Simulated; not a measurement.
# The substitutional impurity Cl_O in B2O3 (Cmc2_1) at charge 0

Aim: the structure, spin and electronic states of Cl_O in B2O3 (Cmc2_1) with charge 0. The model is a cell of 80 host atoms with 1 O taken out and 1 Cl put in.

Program: an electronic-structure code. Level of theory: plane-wave PAW DFT, PBEsol; relaxation and single points of a defect supercell. Results are calculated unless marked as measured.

### Step 1. The starting structure

The cell holds 80 atoms: 32 B, 47 O and 1 Cl. Its edges and angles: a = 9.090 Å, b = 9.090 Å, c = 8.269 Å, α = 90.0°, β = 90.0°, γ = 61.2°. It derives from B2O3 (space group Cmc2_1). Nearest the centre at fractional (0.622, 0.378, 0.500): Cl56 at 0.00 Å, B12 at 1.38 Å, B73 at 1.38 Å, O49 at 2.37 Å, O48 at 2.37 Å, O9 at 2.41 Å, O68 at 2.41 Å, O17 at 2.44 Å.

Coordinates:

```xyz
80
Lattice="7.8261 -4.6243 0.0000 7.8261 4.6243 0.0000 0.0000 0.0000 8.2688" Properties=species:S:1:pos:R:3 pbc="T T T"
B     1.2924    0.7344    2.3471
B     6.5338   -0.7344    0.2799
B     1.2924   -0.7344    0.2799
B     6.5338    0.7344    2.3471
O     3.9131   -1.1800    2.0672
O     3.9131    1.1800    0.0000
O     6.1873   -0.6025    1.7307
O     1.6388    0.6025    3.7979
O     6.1873    0.6025    3.7979
O     1.6388   -0.6025    1.7307
B     1.2924    0.7344    6.4815
B     6.5338   -0.7344    4.4143
B     1.2924   -0.7344    4.4143
B     6.5338    0.7344    6.4815
O     3.9131   -1.1800    6.2017
O     3.9131    1.1800    4.1345
O     6.1873   -0.6025    5.8651
O     1.6388    0.6025    7.9323
O     6.1873    0.6025    7.9323
O     1.6388   -0.6025    5.8651
B     5.2055    3.0465    2.3471
B    10.4468    1.5777    0.2799
B     5.2055    1.5777    0.2799
B    10.4468    3.0465    2.3471
O     7.8261    1.1321    2.0672
O     7.8261    3.4922    0.0000
O    10.1004    1.7096    1.7307
O     5.5519    2.9146    3.7979
O    10.1004    2.9146    3.7979
O     5.5519    1.7096    1.7307
B     5.2055    3.0465    6.4815
B    10.4468    1.5777    4.4143
B     5.2055    1.5777    4.4143
B    10.4468    3.0465    6.4815
O     7.8261    1.1321    6.2017
O     7.8261    3.4922    4.1345
O    10.1004    1.7096    5.8651
O     5.5519    2.9146    7.9323
O    10.1004    2.9146    7.9323
O     5.5519    1.7096    5.8651
B     5.2055   -1.5777    2.3471
B    10.4468   -3.0465    0.2799
B     5.2055   -3.0465    0.2799
B    10.4468   -1.5777    2.3471
O     7.8261   -3.4922    2.0672
O     7.8261   -1.1321    0.0000
O    10.1004   -2.9146    1.7307
O     5.5519   -1.7096    3.7979
O    10.1004   -1.7096    3.7979
O     5.5519   -2.9146    1.7307
B     5.2055   -1.5777    6.4815
B    10.4468   -3.0465    4.4143
B     5.2055   -3.0465    4.4143
B    10.4468   -1.5777    6.4815
O     7.8261   -3.4922    6.2017
Cl    7.8261   -1.1321    4.1345
O    10.1004   -2.9146    5.8651
O     5.5519   -1.7096    7.9323
O    10.1004   -1.7096    7.9323
O     5.5519   -2.9146    5.8651
B     9.1185    0.7344    2.3471
B    14.3599   -0.7344    0.2799
B     9.1185   -0.7344    0.2799
B    14.3599    0.7344    2.3471
O    11.7392   -1.1800    2.0672
O    11.7392    1.1800    0.0000
O    14.0134   -0.6025    1.7307
O     9.4650    0.6025    3.7979
O    14.0134    0.6025    3.7979
O     9.4650   -0.6025    1.7307
B     9.1185    0.7344    6.4815
B    14.3599   -0.7344    4.4143
B     9.1185   -0.7344    4.4143
B    14.3599    0.7344    6.4815
O    11.7392   -1.1800    6.2017
O    11.7392    1.1800    4.1345
O    14.0134   -0.6025    5.8651
O     9.4650    0.6025    7.9323
O    14.0134    0.6025    7.9323
O     9.4650   -0.6025    5.8651
```

Screening for the image-charge correction: ε∞ = (3.12, 2.97, 3.02), ε0 = (6.32, 6.24, 6.26), computed on the host (DFPT, PBEsol).

The cell's shortest repeat is 8.3 Å.

The run is spin-polarised, with the moment locked to 1 μB.

### Step 2. Geometry, PBEsol

Each atom starts 0.05 Å or so off its site in a random direction: a symmetric start keeps its symmetry, and would miss off-centre moves and Jahn–Teller distortions. Forces are taken at one point at (¼, ¼, ¼). The electron count is odd, so at least one spin is unpaired; this run locks the moment at 1 μB.

The input, q0_M1.relax/input.yaml:

```yaml
crystal:
  lattice:
    - [3.91306826, -2.31212515, 0.0]
    - [3.91306826, 2.31212515, 0.0]
    - [0.0, 0.0, 4.13440522]
  atoms:
    - { symbol: B, position: [0.0063255, 0.32394845, 0.567691] }
    - { symbol: B, position: [0.9936745, 0.67605155, 0.067691] }
    - { symbol: B, position: [0.32394845, 0.0063255, 0.067691] }
    - { symbol: B, position: [0.67605155, 0.9936745, 0.567691] }
    - { symbol: O, position: [0.75518604, 0.24481396, 0.50001086] }
    - { symbol: O, position: [0.24481396, 0.75518604, 1.086e-05] }
    - { symbol: O, position: [0.92088681, 0.66030242, 0.41860456] }
    - { symbol: O, position: [0.07911319, 0.33969758, 0.91860456] }
    - { symbol: O, position: [0.66030242, 0.92088681, 0.91860456] }
    - { symbol: O, position: [0.33969758, 0.07911319, 0.41860456] }
  supercell: [2, 2, 2]
  defects: [{ substitution: { at: 55, symbol: Cl } }]
basis:
  ecutwfc: 420
  xc_grid: 2
hamiltonian:
  xc: pbesol
kpoints:
  mp_grid: { grid: [1, 1, 1], shift: [0.25, 0.25, 0.25] }
magnetization:
  spin_polarized: true
  initial_magnetization: 1
  spin_locking: { lock_magnetization: hard }
scf:
  occupations: { method: fixed }
  max_iter: 60
output:
  forces: true
  charged_corrections: { epsilon: [3.12, 2.97, 3.02], static_epsilon: [6.32, 6.24, 6.26] }
relax:
  f_tol: 0.02
  max_steps: 80
  random_displacement: { amplitude: 0.05, seed: 6588 }
checkpoint:
  write: "../q0_M1.relax.run"
  compress: false
  write_wavefunctions: true
  write_every: 100000
```

Command:

```bash
$ dft run input.yaml --threads 2 --pin off --max-ram 3768MiB --backend cpu --events-out ev --progress --plain --runs-dir out
```

Numbers of over 12 decimals in the logs are rounded to 6 here.

The program printed:

```text
[... repeated set-up lines and file paths are left out, and long positions are rounded to six places ...]
Engine: dft, aarch64-unknown-linux-gnu
Pseudopotentials: kind: paw
Pseudopotential: B, paw, valence charge 3, recommended cutoff 420 eV (normal), B.paw
Pseudopotential: O, paw, valence charge 6, recommended cutoff 420 eV (normal), O.paw
Pseudopotential: Cl, paw, valence charge 7, recommended cutoff 420 eV (normal), Cl.paw
Functional definition: PBEsol
  exchange = pbesol_x
  correlation = pbesol_c
Crystal: 80 atoms, lattice volume = 598.497 Å³
Basis set: ecut = 420 eV, 11727 PW (Γ), exchange–correlation on 128×128×120 points (8 copies of the dense FFT grid, shifted against one another)
Bands: 273, of which v1, the nominal top of the filled ones, is band 193 counted from 1 (192 counted from 0)
Symmetry: 1 space group operations
k-points: 1
Non-local potential: B, projectors of the file, l = 0: 2, l = 1: 2, l = 2: 1
Non-local potential: O, projectors of the file, l = 0: 2, l = 1: 2, l = 2: 1
Non-local potential: Cl, projectors of the file, l = 0: 2, l = 1: 2, l = 2: 2
PAW form: soft (Blöchl's): semilocal exchange-correlation on the pseudo side does not see the compensation charge
PAW frozen core: B, regenerated for the run's functional, and the local potential with it (the file was generated under x = pbe(κ = 0.804, μ = 0.219515), c = pbe(β = 0.066725))
PAW frozen core: O, regenerated for the run's functional, and the local potential with it (the file was generated under x = pbe(κ = 0.804, μ = 0.219515), c = pbe(β = 0.066725))
PAW frozen core: Cl, regenerated for the run's functional, and the local potential with it (the file was generated under x = pbe(κ = 0.804, μ = 0.219515), c = pbe(β = 0.066725))
PAW one-centre angular grid: B, 110 points (default); XC on 64 Gauss nodes
PAW one-centre angular grid: O, 110 points (default); XC on 64 Gauss nodes
PAW one-centre angular grid: Cl, 110 points (default); XC on 64 Gauss nodes
Initial density: superposition of atomic densities (chi_scale 0.1, normalization cell, long waves kept (reshape's long-wave potential 0.27 eV rms))
Starting moments: Σ|m| = 1 μB on 80 of 80 sites
Initial wavefunctions: pseudopotential atomic-orbital guess
Functional: x = pbesol(κ = 0.804, μ = 0.123457), c = pbesol(β = 0.046)
SCF iter   1: F=—  HF=-32386.825252 eV  |F-HF|=—  |Δ(HF+E_count)|=         —  Δρ=6.40e-2 (↑6.40e-2 ↓6.40e-2)  dr2=7.53e1  dr2_m=1.61e-1  M=1.000 μB ∫|m|=1.017 μB  β_m=0.30  ethr=3.10e-3  ⟨swp⟩=6.0  Hψ=1794  notcnv=0  defer=156
preconditioner: auto → Resta (q_TF=auto, 2.535 Å⁻¹)  ε∞=3.2  [insulator: Δε(μ)=0.211 eV  Ē_g=19.952 eV  n_scr=162 (ndim 8)  ℏωp=29.8 eV  f_vac=0.007  ε∞_Penn≈3.2]
spin=Collinear: Resta preconditioning applied to the charge; magnetization (m = ρ↑ − ρ↓) channel mixes plain (no charge-response kernel on spin).
SCF iter   2: F=—  HF=-32369.916398 eV  |F-HF|=—  |Δ(HF+E_count)|=    1.69e1  Δρ=3.63e-2 (↑3.63e-2 ↓3.61e-2)  dr2=2.30e1  dr2_m=7.76e-2  M=1.000 μB ∫|m|=1.020 μB  β_m=0.47  ethr=3.10e-3  ⟨swp⟩=3.0  Hψ=918  notcnv=0  defer=157
SCF iter   3: F=—  HF=-32363.818677 eV  |F-HF|=—  |Δ(HF+E_count)|=    6.10e0  Δρ=1.25e-2 (↑1.25e-2 ↓1.24e-2)  dr2=1.99e0  dr2_m=7.33e-3  M=1.000 μB ∫|m|=1.097 μB  β_m=0.65  ethr=3.10e-3  ⟨swp⟩=3.5  Hψ=795  notcnv=0  defer=157
SCF iter   4: F=—  HF=-32363.544301 eV  |F-HF|=—  |Δ(HF+E_count)|=   2.74e-1  Δρ=1.57e-3 (↑1.52e-3 ↓1.57e-3)  dr2=3.62e-2  dr2_m=2.30e-4  M=1.000 μB ∫|m|=1.079 μB  β_m=0.78  ethr=5.18e-4  ⟨swp⟩=3.0  Hψ=864  notcnv=0  defer=157
SCF iter   5: F=—  HF=-32363.574815 eV  |F-HF|=—  |Δ(HF+E_count)|=   3.05e-2  Δρ=6.12e-4 (↑6.10e-4 ↓6.12e-4)  dr2=5.79e-3  dr2_m=1.24e-5  M=1.000 μB ∫|m|=1.070 μB  β_m=0.77  ethr=9.40e-6  ⟨swp⟩=3.0  Hψ=793  notcnv=0  defer=157
SCF iter   6: F=—  HF=-32363.577545 eV  |F-HF|=—  |Δ(HF+E_count)|=   2.73e-3  Δρ=2.43e-4 (↑2.43e-4 ↓2.41e-4)  dr2=9.81e-4  dr2_m=1.93e-6  M=1.000 μB ∫|m|=1.069 μB  β_m=0.74  ethr=1.50e-6  ⟨swp⟩=2.0  Hψ=853  notcnv=0  defer=157
SCF iter   7: F=—  HF=-32363.577885 eV  |F-HF|=—  |Δ(HF+E_count)|=   3.41e-4  Δρ=5.00e-5 (↑5.00e-5 ↓4.92e-5)  dr2=6.13e-5  dr2_m=1.86e-7  M=1.000 μB ∫|m|=1.069 μB  β_m=0.87  ethr=2.55e-7  ⟨swp⟩=2.0  Hψ=697  notcnv=0  defer=157
SCF iter   8: F=—  HF=-32363.577967 eV  |F-HF|=—  |Δ(HF+E_count)|=   8.19e-5  Δρ=2.67e-5 (↑2.67e-5 ↓2.63e-5)  dr2=1.28e-5  dr2_m=1.87e-8  M=1.000 μB ∫|m|=1.069 μB  β_m=0.77  ethr=2.60e-9  ⟨swp⟩=4.0  Hψ=1503  notcnv=0
SCF iter   9: F=-32363.577968 eV  HF=-32363.577967 eV  |F-HF|=2.79e-7  |Δ(HF+E_count)|=   3.64e-7  Δρ=6.69e-6 (↑6.69e-6 ↓6.68e-6)  dr2=9.71e-7  dr2_m=1.52e-9  M=1.000 μB ∫|m|=1.069 μB  ethr=2.60e-9  ⟨swp⟩=3.5  Hψ=1237  notcnv=0
SCF 1 converged in 9 iterations: F = -32363.577968 eV  dr2 = 9.71e-7
  greatest PAW one-centre occupation: 0.950 electrons in one spin orbital (limit 2), on the Cl atom at site 55 (counted from 0), in its partial waves of l = 0
relax step   1: F+E_penalty+E_count = -32363.57796765 eV  Δ(F+E_penalty+E_count) = +0.000e0 eV  max|allowed force component| = 2.002e1 eV/Å  Δτ_max = 0.0000 Å  (9 SCF iters, dr2 threshold 1.00e-5 eV, accepted)
[... the SCF cycles and remarks between the steps are left out from here to the last step ...]
relax step   2: F+E_penalty+E_count = -32369.20366218 eV  Δ(F+E_penalty+E_count) = -5.626e0 eV  max|allowed force component| = 9.331e0 eV/Å  Δτ_max = 0.1178 Å  (6 SCF iters, dr2 threshold 1.00e-4 eV, accepted)
relax step   3: F+E_penalty+E_count = -32371.87625960 eV  Δ(F+E_penalty+E_count) = -2.673e0 eV  max|allowed force component| = 3.264e0 eV/Å  Δτ_max = 0.1927 Å  (6 SCF iters, dr2 threshold 1.00e-4 eV, accepted)
relax step   4: F+E_penalty+E_count = -32372.61313897 eV  Δ(F+E_penalty+E_count) = -7.369e-1 eV  max|allowed force component| = 2.017e0 eV/Å  Δτ_max = 0.2000 Å  (6 SCF iters, dr2 threshold 1.00e-4 eV, accepted)
relax step   5: F+E_penalty+E_count = -32373.00511937 eV  Δ(F+E_penalty+E_count) = -3.920e-1 eV  max|allowed force component| = 9.709e-1 eV/Å  Δτ_max = 0.1934 Å  (6 SCF iters, dr2 threshold 1.00e-4 eV, accepted)
relax step   6: F+E_penalty+E_count = -32373.10300779 eV  Δ(F+E_penalty+E_count) = -9.789e-2 eV  max|allowed force component| = 9.134e-1 eV/Å  Δτ_max = 0.0886 Å  (6 SCF iters, dr2 threshold 1.00e-4 eV, accepted)
relax step   7: F+E_penalty+E_count = -32373.17086111 eV  Δ(F+E_penalty+E_count) = -6.785e-2 eV  max|allowed force component| = 1.613e0 eV/Å  Δτ_max = 0.0922 Å  (6 SCF iters, dr2 threshold 1.00e-4 eV, accepted)
relax step   8: F+E_penalty+E_count = -32373.27486088 eV  Δ(F+E_penalty+E_count) = -1.040e-1 eV  max|allowed force component| = 5.664e-1 eV/Å  Δτ_max = 0.0596 Å  (5 SCF iters, dr2 threshold 1.00e-4 eV, accepted)
relax step   9: F+E_penalty+E_count = -32373.35520727 eV  Δ(F+E_penalty+E_count) = -8.035e-2 eV  max|allowed force component| = 8.006e-1 eV/Å  Δτ_max = 0.1641 Å  (6 SCF iters, dr2 threshold 3.96e-5 eV, accepted)
relax step  10: F+E_penalty+E_count = -32373.40132245 eV  Δ(F+E_penalty+E_count) = -4.612e-2 eV  max|allowed force component| = 5.462e-1 eV/Å  Δτ_max = 0.1735 Å  (6 SCF iters, dr2 threshold 7.91e-5 eV, accepted)
relax step  11: F+E_penalty+E_count = -32373.44210714 eV  Δ(F+E_penalty+E_count) = -4.078e-2 eV  max|allowed force component| = 2.400e-1 eV/Å  Δτ_max = 0.0680 Å  (5 SCF iters, dr2 threshold 1.00e-4 eV, accepted)
relax step  12: F+E_penalty+E_count = -32373.40750445 eV  Δ(F+E_penalty+E_count) = +3.460e-2 eV  max|allowed force component| = 6.741e-1 eV/Å  Δτ_max = 0.1594 Å  (6 SCF iters, dr2 threshold 1.11e-5 eV, rejected (line search))
relax step  13: F+E_penalty+E_count = -32373.45609610 eV  Δ(F+E_penalty+E_count) = -1.399e-2 eV  max|allowed force component| = 1.731e-1 eV/Å  Δτ_max = 0.0779 Å  (8 SCF iters, accepted)
relax step  14: F+E_penalty+E_count = -32373.45886312 eV  Δ(F+E_penalty+E_count) = -2.767e-3 eV  max|allowed force component| = 4.125e-2 eV/Å  Δτ_max = 0.0223 Å  (5 SCF iters, dr2 threshold 5.78e-6 eV, accepted)
SCF iter   1: F=—  HF=-32373.459038 eV  |F-HF|=—  |Δ(HF+E_count)|=         —  Δρ=2.99e-4 (↑2.99e-4 ↓2.42e-4)  dr2=8.03e-4  dr2_m=8.47e-5  M=1.000 μB ∫|m|=1.069 μB  β_m=0.30  ethr=2.52e-6  ⟨swp⟩=6.0  Hψ=1077  notcnv=0  defer=157
SCF iter   2: F=—  HF=-32373.458954 eV  |F-HF|=—  |Δ(HF+E_count)|=   8.38e-5  Δρ=2.11e-4 (↑2.11e-4 ↓1.71e-4)  dr2=3.73e-4  dr2_m=4.50e-5  M=1.000 μB ∫|m|=1.069 μB  β_m=0.63  ethr=2.09e-7  ⟨swp⟩=2.0  Hψ=567  notcnv=0  defer=157
SCF iter   3: F=—  HF=-32373.458880 eV  |F-HF|=—  |Δ(HF+E_count)|=   7.43e-5  Δρ=3.32e-5 (↑3.32e-5 ↓3.10e-5)  dr2=1.17e-5  dr2_m=8.06e-7  M=1.000 μB ∫|m|=1.069 μB  β_m=0.61  ethr=9.70e-8  ⟨swp⟩=2.0  Hψ=688  notcnv=0  defer=150
SCF iter   4: F=—  HF=-32373.459450 eV  |F-HF|=—  |Δ(HF+E_count)|=   5.70e-4  Δρ=1.20e-5 (↑1.20e-5 ↓1.12e-5)  dr2=1.38e-6  dr2_m=1.18e-7  M=1.000 μB ∫|m|=1.069 μB  β_m=0.77  ethr=3.05e-9  ⟨swp⟩=2.0  Hψ=747  notcnv=0  defer=150
SCF iter   5: F=—  HF=-32373.459450 eV  |F-HF|=—  |Δ(HF+E_count)|=   1.46e-7  Δρ=2.59e-6 (↑2.59e-6 ↓2.51e-6)  dr2=1.00e-7  dr2_m=1.67e-9  M=1.000 μB ∫|m|=1.069 μB  β_m=0.75  ethr=3.58e-10  ⟨swp⟩=2.0  Hψ=703  notcnv=0  defer=150
SCF iter   6: F=-32373.459450 eV  HF=-32373.459450 eV  |F-HF|=3.27e-10  |Δ(HF+E_count)|=   1.88e-9  Δρ=1.01e-6 (↑1.01e-6 ↓9.98e-7)  dr2=1.41e-8  dr2_m=2.84e-10  M=1.000 μB ∫|m|=1.069 μB  ethr=2.60e-11  ⟨swp⟩=3.5  Hψ=1278  notcnv=0
SCF 15 converged in 6 iterations: F = -32373.459450 eV  dr2 = 1.41e-8
relax step  15: F+E_penalty+E_count = -32373.45944981 eV  Δ(F+E_penalty+E_count) = -5.867e-4 eV  max|allowed force component| = 1.631e-2 eV/Å  Δτ_max = 0.0149 Å  (6 SCF iters, accepted)
NSCF: frozen V_eff on 1 k-points
the band table was solved once a step of the walk had ended and its energy, with any forces and stress, was formed, with the checks that follow a solve (2646 applications of the Hamiltonian). They found nothing against the state; [...]
SCF converged after 6 iterations
Stability checked in part: among states of this total moment the steps that led to this state did not find it unstable. No probe was made; neither looks for a lower state of another moment (fixed_total_moment; see scf.lower_state_search)
Magnetization: 1.0000 μB (193.0000 up, 192.0000 down)
Absolute magnetization: 1.0684 μB (∫|ρ↑−ρ↓|, with the PAW one-centre terms)
Spin contamination: 0.0026 ħ² per cell (⟨S²⟩ above its minimum at these occupations)
Per-site moments (μB) at R_I (Å): [(0.00149868, 0.568616), (0.000106093, 0.570414), (1.649233437742085e-5, 0.568472), [... 77 left out ...]
Free energy (F): -32373.459450 eV
Harris-Foulkes:  -32373.459450 eV  (|F-HF|=3.27e-10)
Internal energy: -32373.459450 eV  (E = F + TS)
E sigma→0 (E₀):  -32373.459450 eV
Fermi energy:    12.373725 (↑ 12.373725, ↓ 6.485072) eV
--- Per-component energies (eV) ---
  E_band       = -802.530732
  E_kinetic    = 10093.304229
  E_local      = -19070.991277  (includes V_loc(G=0)·N_el)
  E_nonlocal   = 2671.720296
  E_hartree    = 6528.569772
  E_xc         = -4549.365914
  E_vxc        = -5731.736778  (∫ρ·V_xc dr)
  E_paw        = -10268.276981  (= ΣΔE_a)
  E_vpaw       = -1822.092137  (= ΣTr[D̂ρ^β])
  E_aug_tail   = 0.121364  (compensation charges beyond the density's cutoff)
  E_ewald      = -17780.748652
  E_core_change = 2.207714  (= ΣΔE_core)
  E_smearing   = -0.000000  (= −TS)
  E_closure    = 0.000000  (closes the sum)
  Σ components = -32373.459450   (vs F -32373.459450, Δ=0.00e0)
--- Forces (eV/Å), atoms counted from 1 ---
  atom   1  B      0.00106372     0.00143040    -0.00220055
  atom   2  B     -0.00130185    -0.00014665     0.00089197
  [... 1 atom left out ...]
  atom   4  B     -0.00406102     0.00404348    -0.01262808
  [... 4 atoms left out ...]
  atom   9  O     -0.00514246     0.00100904     0.00040354
  [... 2 atoms left out ...]
  atom  12  B      0.00461836    -0.00785928    -0.01157061
  [... 4 atoms left out ...]
  atom  17  O      0.00899089    -0.00160271    -0.00296931
  [... 30 atoms left out ...]
  atom  48  O      0.00373441     0.00051679    -0.00068237
  atom  49  O     -0.00224748    -0.00175989    -0.00044474
  [... 6 atoms left out ...]
  atom  56  Cl     0.00912925     0.01359488     0.01442570
  [... 11 atoms left out ...]
  atom  68  O      0.00229073    -0.00409759    -0.00016249
  [... 4 atoms left out ...]
  atom  73  B     -0.01142612    -0.01631352    -0.00436942
  [... 6 atoms left out ...]
  atom  80  O      0.00363247     0.00325601    -0.00212724
  max |Σ_I F_I| component: 2.09e-5 eV/Å
--- Band table (eV) ---
  k-point 0 ↑: bands = ["-15.9289", "-15.6454", "-15.3322", "-15.0852", [... 265 left out ...] "19.4784", "19.5272", "19.5884", "19.6443"]
  k-point 0 ↓: bands = ["-15.9216", "-15.6373", "-15.3243", "-15.0799", [... 265 left out ...] "19.5028", "19.5650", "19.6057", "19.6716"]
--- Relaxed structure (15 steps of the walk, 14 accepted, 0 SCFs on fresh bases) ---
  F+E_penalty+E_count = -32373.45944981 eV   max|allowed force component| = 1.631e-2 eV/Å
  atoms:
    - { symbol: B, position: [0.002202, 0.163069, 0.283197] }
    - { symbol: B, position: [0.499254, 0.335847, 0.034882] }
    [... 1 atom left out ...]
    - { symbol: B, position: [0.341229, 0.492352, 0.283455] }
    [... 4 atoms left out ...]
    - { symbol: O, position: [0.333697, 0.455618, 0.460067] }
    [... 2 atoms left out ...]
    - { symbol: B, position: [0.485016, 0.317154, 0.531258] }
    [... 4 atoms left out ...]
    - { symbol: O, position: [0.462272, 0.325739, 0.707214] }
    [... 30 atoms left out ...]
    - { symbol: O, position: [0.513593, 0.153376, 0.463647] }
    - { symbol: O, position: [0.833411, 0.476957, 0.463322] }
    [... 6 atoms left out ...]
    - { symbol: Cl, position: [0.678554, 0.300320, 0.454892] }
    [... 11 atoms left out ...]
    - { symbol: O, position: [0.533480, 0.678288, 0.461246] }
    [... 4 atoms left out ...]
    - { symbol: B, position: [0.665790, 0.530580, 0.541889] }
    [... 6 atoms left out ...]
    - { symbol: O, position: [0.671225, 0.554339, 0.715352] }
```

Run time: 11 min. Hardware: 2 threads of Arm Neoverse N1, shared host; peak memory 2 GiB; 23 min of CPU time.

Step by step:

```csv
step,energy less that of the first step (eV),largest force component (eV/Å)
1,0.0000,20.0236
2,-5.6257,9.3310
3,-8.2983,3.2635
4,-9.0352,2.0166
5,-9.4272,0.9709
6,-9.5250,0.9133
7,-9.5929,1.6129
8,-9.6969,0.5664
9,-9.7772,0.8006
10,-9.8234,0.5462
11,-9.8641,0.2400
12,-9.8295,0.6741
13,-9.8781,0.1731
14,-9.8809,0.0413
15,-9.8815,0.0163
```

Relaxation step 12 was tried and not accepted.

The atoms that moved most (Å, from the sites as typed, ahead of the random displacement, the mean shift of all atoms taken out):

```csv
atom,dx,dy,dz,length
Cl56,-0.166,-0.612,-0.376,0.737
O48,-0.333,0.049,0.033,0.338
B73,0.244,0.115,0.064,0.277
B12,-0.256,-0.036,-0.024,0.260
O49,0.154,0.067,0.030,0.171
O80,0.126,0.067,0.047,0.151
O5,-0.042,0.004,-0.124,0.131
O45,-0.003,-0.078,-0.086,0.117
```

The largest force component ends at 0.0163 eV/Å, within the tolerance of 0.02 eV/Å. The energy fell by 9.88 eV, counted from the randomly displaced start.

Neighbours of Cl56 at the end:

```csv
atom,distance (Å)
B12,1.805
B73,2.163
O48,2.444
O45,2.554
O49,2.597
O69,2.748
O9,2.748
O7,2.786
O17,2.799
B64,2.805
```

(Continued in part 2 of 2.)

[Logs are printed without paths, hosts, clocks, repeated set-up lines and the standing remarks that a program may print on its own settings, such as how far it seeks lower states.]

[Hosts, paths, dates, database ids (printed as entryN), source tags and the programs' standing remarks are cut or masked in the printed files.]

[A defect's name tells the site on which it was built; relaxed atoms can leave that site.]

[For some hosts the program warned that the k-mesh of the response run may be too coarse for force constants and the static dielectric constant; such warnings are not shown here.]
